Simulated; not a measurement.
# The g tensor of tetragonal MoOPO4, calculated, part 2 of 2

What g values does tetragonal MoOPO4 have, along which axes, and how far do they hang on the level of theory? Measured values stand at the end.

PBE+U Mo 3 eV.

So far. Step 2 (The main run): The pass rescales the exchange-correlation response across the spin axis so that a rigid rotation costs nothing. Here the factor is 1.79, far enough from one to make the direction energies doubtful; g depends on them less.

### Step 4. A poor choice and what it does

Level of this step: DFT, PBE+U, plane-wave PAW, PAW set soft_2, collinear spin, scalar-relativistic.

One setting is now spoilt on purpose, to see whether the program objects and how far the results move.

Input file input.yaml:

```yaml
crystal:
  lattice:
    - [6.20613052, 0.0, 0.0]
    - [0.0, 6.20613052, 0.0]
    - [0.0, 0.0, 4.21419894]
  atoms:
    - { symbol: Mo, position: [0.5, 0.0, 0.19462736], spin: 1.0 }
    - { symbol: Mo, position: [0.0, 0.5, 0.80537264], spin: 1.0 }
    - { symbol: P, position: [0.0, 0.0, 0.5] }
    - { symbol: P, position: [0.5, 0.5, 0.5] }
    - { symbol: O, position: [0.80708682, 0.94413766, 0.29057601] }
    - { symbol: O, position: [0.44413766, 0.69291318, 0.29057601] }
    - { symbol: O, position: [0.55586234, 0.30708682, 0.29057601] }
    - { symbol: O, position: [0.19291318, 0.05586234, 0.29057601] }
    - { symbol: O, position: [0.0, 0.5, 0.20313866] }
    - { symbol: O, position: [0.5, 0.0, 0.79686134] }
    - { symbol: O, position: [0.30708682, 0.44413766, 0.70942399] }
    - { symbol: O, position: [0.94413766, 0.19291318, 0.70942399] }
    - { symbol: O, position: [0.05586234, 0.80708682, 0.70942399] }
    - { symbol: O, position: [0.69291318, 0.55586234, 0.70942399] }
magnetization:
  spin_polarized: true
kpoints:
  mp_grid: { grid: [3, 3, 4] }
scf:
  lower_state_search: "off"
  occupations: { method: fermi_dirac, width: 0.01 }
hamiltonian:
  xc: pbe
  hubbard: [{ species: Mo, l: d, u_eff: 3 }]
output:
  efg:
    contact_densities: true
    quadrupole_moments_barn: { Mo: -0.022, O: -0.02558 }
  forces: true
  eigenstates:
    nscf_kmesh: { grid: [3, 3, 4] }
    top_band: c15
    magnetocrystalline_anisotropy:
      directions: [[1, 0, 0], [0, 1, 0], [0, 0, 1], [1, 1, 0], [1, 0, 1], [0, 1, 1]]
```

Started as:

```bash
$ dft run input.yaml --threads 4 --pin off --max-ram 8192MiB --backend cpu --events-out ev --progress --plain --runs-dir out
```

Numbers of over 12 decimals in the logs are rounded to 6 here.

The log of the run:

```text
[...]
Mo: output.efg is read without spin–orbit coupling, which moves field gradients at and beside such atoms by some per cent and up to a factor of two; PAW files take it under magnetization.noncollinear and magnetization.spin_orbit
Engine: dft, aarch64-unknown-linux-gnu
Pseudopotentials: kind: paw
Pseudopotential: Mo, paw, valence charge 14, recommended cutoff 420 eV (normal), Mo.paw
Pseudopotential: P, paw, valence charge 5, recommended cutoff 420 eV (normal), P.paw
Pseudopotential: O, paw, valence charge 6, recommended cutoff 420 eV (normal), O.paw
Functional definition: PBE
  parameter kappa = 0.804
  parameter beta = 0.066725
  exchange = pbe_x(kappa = kappa, mu = beta*pi^2/3)
  correlation = pbe_c(beta = beta)
Crystal: 14 atoms, lattice volume = 162.314 Å³
Basis set: ecut = 420 eV, 3179 PW (Γ), exchange–correlation on 90×90×60 points (8 copies of the dense FFT grid, shifted against one another)
[...]
atom   1  Mo V_zz =   +20.129688   η = 0.0000   by run symmetry: allowed   C_q = -10.7081 MHz
            electrostatic potential = -6346.164850 V   contact ρ = 595278.574961 e/Å³   contact ρ_s (e/Å³): all electrons -2.639343, valence -1.375915
  atom   2  Mo V_zz =   +20.129688   η = 0.0000   by run symmetry: allowed   C_q = -10.7081 MHz
            electrostatic potential = -6346.164850 V   contact ρ = 595278.574961 e/Å³   contact ρ_s (e/Å³): all electrons -2.639343, valence -1.375915
[...]
atom   4  P  V_zz =    +0.906324   η = 0.0000   by run symmetry: allowed
            electrostatic potential = -1491.025419 V   contact ρ = 16006.409016 e/Å³   contact ρ_s (e/Å³): all electrons +0.287904, valence +0.278492
[...]
--- Band table (eV; the first three rows and the last of 18) ---
[...]
Occupation matrices written to <dir>
Error: eigenstates: no magnetocrystalline anisotropy is made: the bands end 7.7 eV over the Fermi level, and the spin–orbit coupling is known for bands that end 20 eV over it or higher: raise output.eigenstates.top_band. The table stands
[key lines of the parts left out:]
SCF converged after 15 iterations
Magnetization: 2.0000 μB (50.0000 up, 48.0000 down)
Free energy (F): -17095.056119 eV
Fermi energy:    8.564109 eV
```

Wall time 10 s (4 threads of Arm Neoverse V2, shared host); peak memory 0.72 GiB.

The run ended with the error above. The fault: the empty bands end far under 20 eV over the Fermi level. The fix: ask for empty bands up to 20 eV above the Fermi level.

### Step 5. Against experiment

| quantity | measured | calculated | run | agreement |
| --- | --- | --- | --- | --- |
| g for the field perpendicular to c | 1.926 ± 0.002 at 300 K [1] | 1.924 (1.922 relaxed) | PBE+U Mo 3 eV | 103 % of the shift from 2.0023 |
| g for the field along c | 1.889 ± 0.002 at 300 K [1] | 1.889 (1.889 relaxed) | PBE+U Mo 3 eV | 100 % of the shift from 2.0023 |

[1] X-band ESR; “J1-J2 square lattice antiferromagnetism in the orbitally quenched insulator MoOPO4” (2017; arxiv:1705.06433). In a concentrated magnet the measured line also shifts with demagnetisation and short-range order, most at low temperature and high field.

### Step 6. Results

* spin: S = 1/2 on Mo (as for Mo⁵⁺ d¹), 5 O at 1.68 to 1.98 Å
* g: ⊥ 1.9238, ∥ 1.8895
* A_iso on Mo, atom 1: 114.3 MHz (⁹⁵Mo)
* A_iso on P, atom 3: 77.2 MHz (³¹P)
* A_iso on O, atom 9: 5.2 MHz (¹⁷O), unsettled: 3.1 to 7.2 over the runs
* A_iso on O, atom 5: -2.8 MHz (¹⁷O), unsettled: -7.4 to -1.4 over the runs

In words: As a paramagnet of local spins, tetragonal MoOPO4 has S = 1/2 on each ion and g = ⊥ 1.9238, ∥ 1.8895 (PBE+U Mo 3 eV); the run puts the contact coupling on Mo at 114 MHz. Against experiment the calculated g values are off by up to 0.002. The shift is negative: in a shell less than half full the orbital moment opposes the spin. The mean g shift is -0.087 at U = 0 eV, -0.089 at U = 1.5 eV and -0.090 at U = 3 eV. The changes tried in mesh, the number of bands, cutoff and smearing move g by 0.0008 at most. Over the levels the principal g values move by up to 0.0091. Other datasets (JTH, at their own cutoff of 1800 eV) move it by 0.0031. The hybrid run has a coarser mesh, so its couplings may mix the effects of exchange and sampling. Relaxing moves the coupling on O (atom 5) from -2.8 to -4.3 MHz, so it isn't settled. Relaxing the positions moves the mean g by -0.0012. Orbital moments are counted in the atomic spheres alone. The contact coupling of a d ion comes from core polarisation, which the runs underestimate, at times by more than half, by the functional and perhaps by the program's treatment of the core; the orbital part of the hyperfine coupling isn't included. The parallel pattern is a device, not a claim about the crystal's order. In it the couplings also hold the fields sent by neighbouring ions, which cancel in part in other patterns, so they aren't those of a dilute ion.

Not shown: 1 run that ended in an error, 1 run that did not converge and 1 run that was refused.

[Logs are printed without paths, hosts, clocks, repeated set-up lines and the standing remarks that a program may print on its own settings, such as how far it seeks lower states.]

[Hosts, paths, dates, database ids (printed as entryN), source tags and the programs' standing remarks are cut or masked in the printed files.]

[A later check with an all-electron program, on Mn²⁺ in one crystal, gave about the same coupling, so for Mn the shortfall against experiment is probably not the program's treatment of the core; other ions were not checked so.]
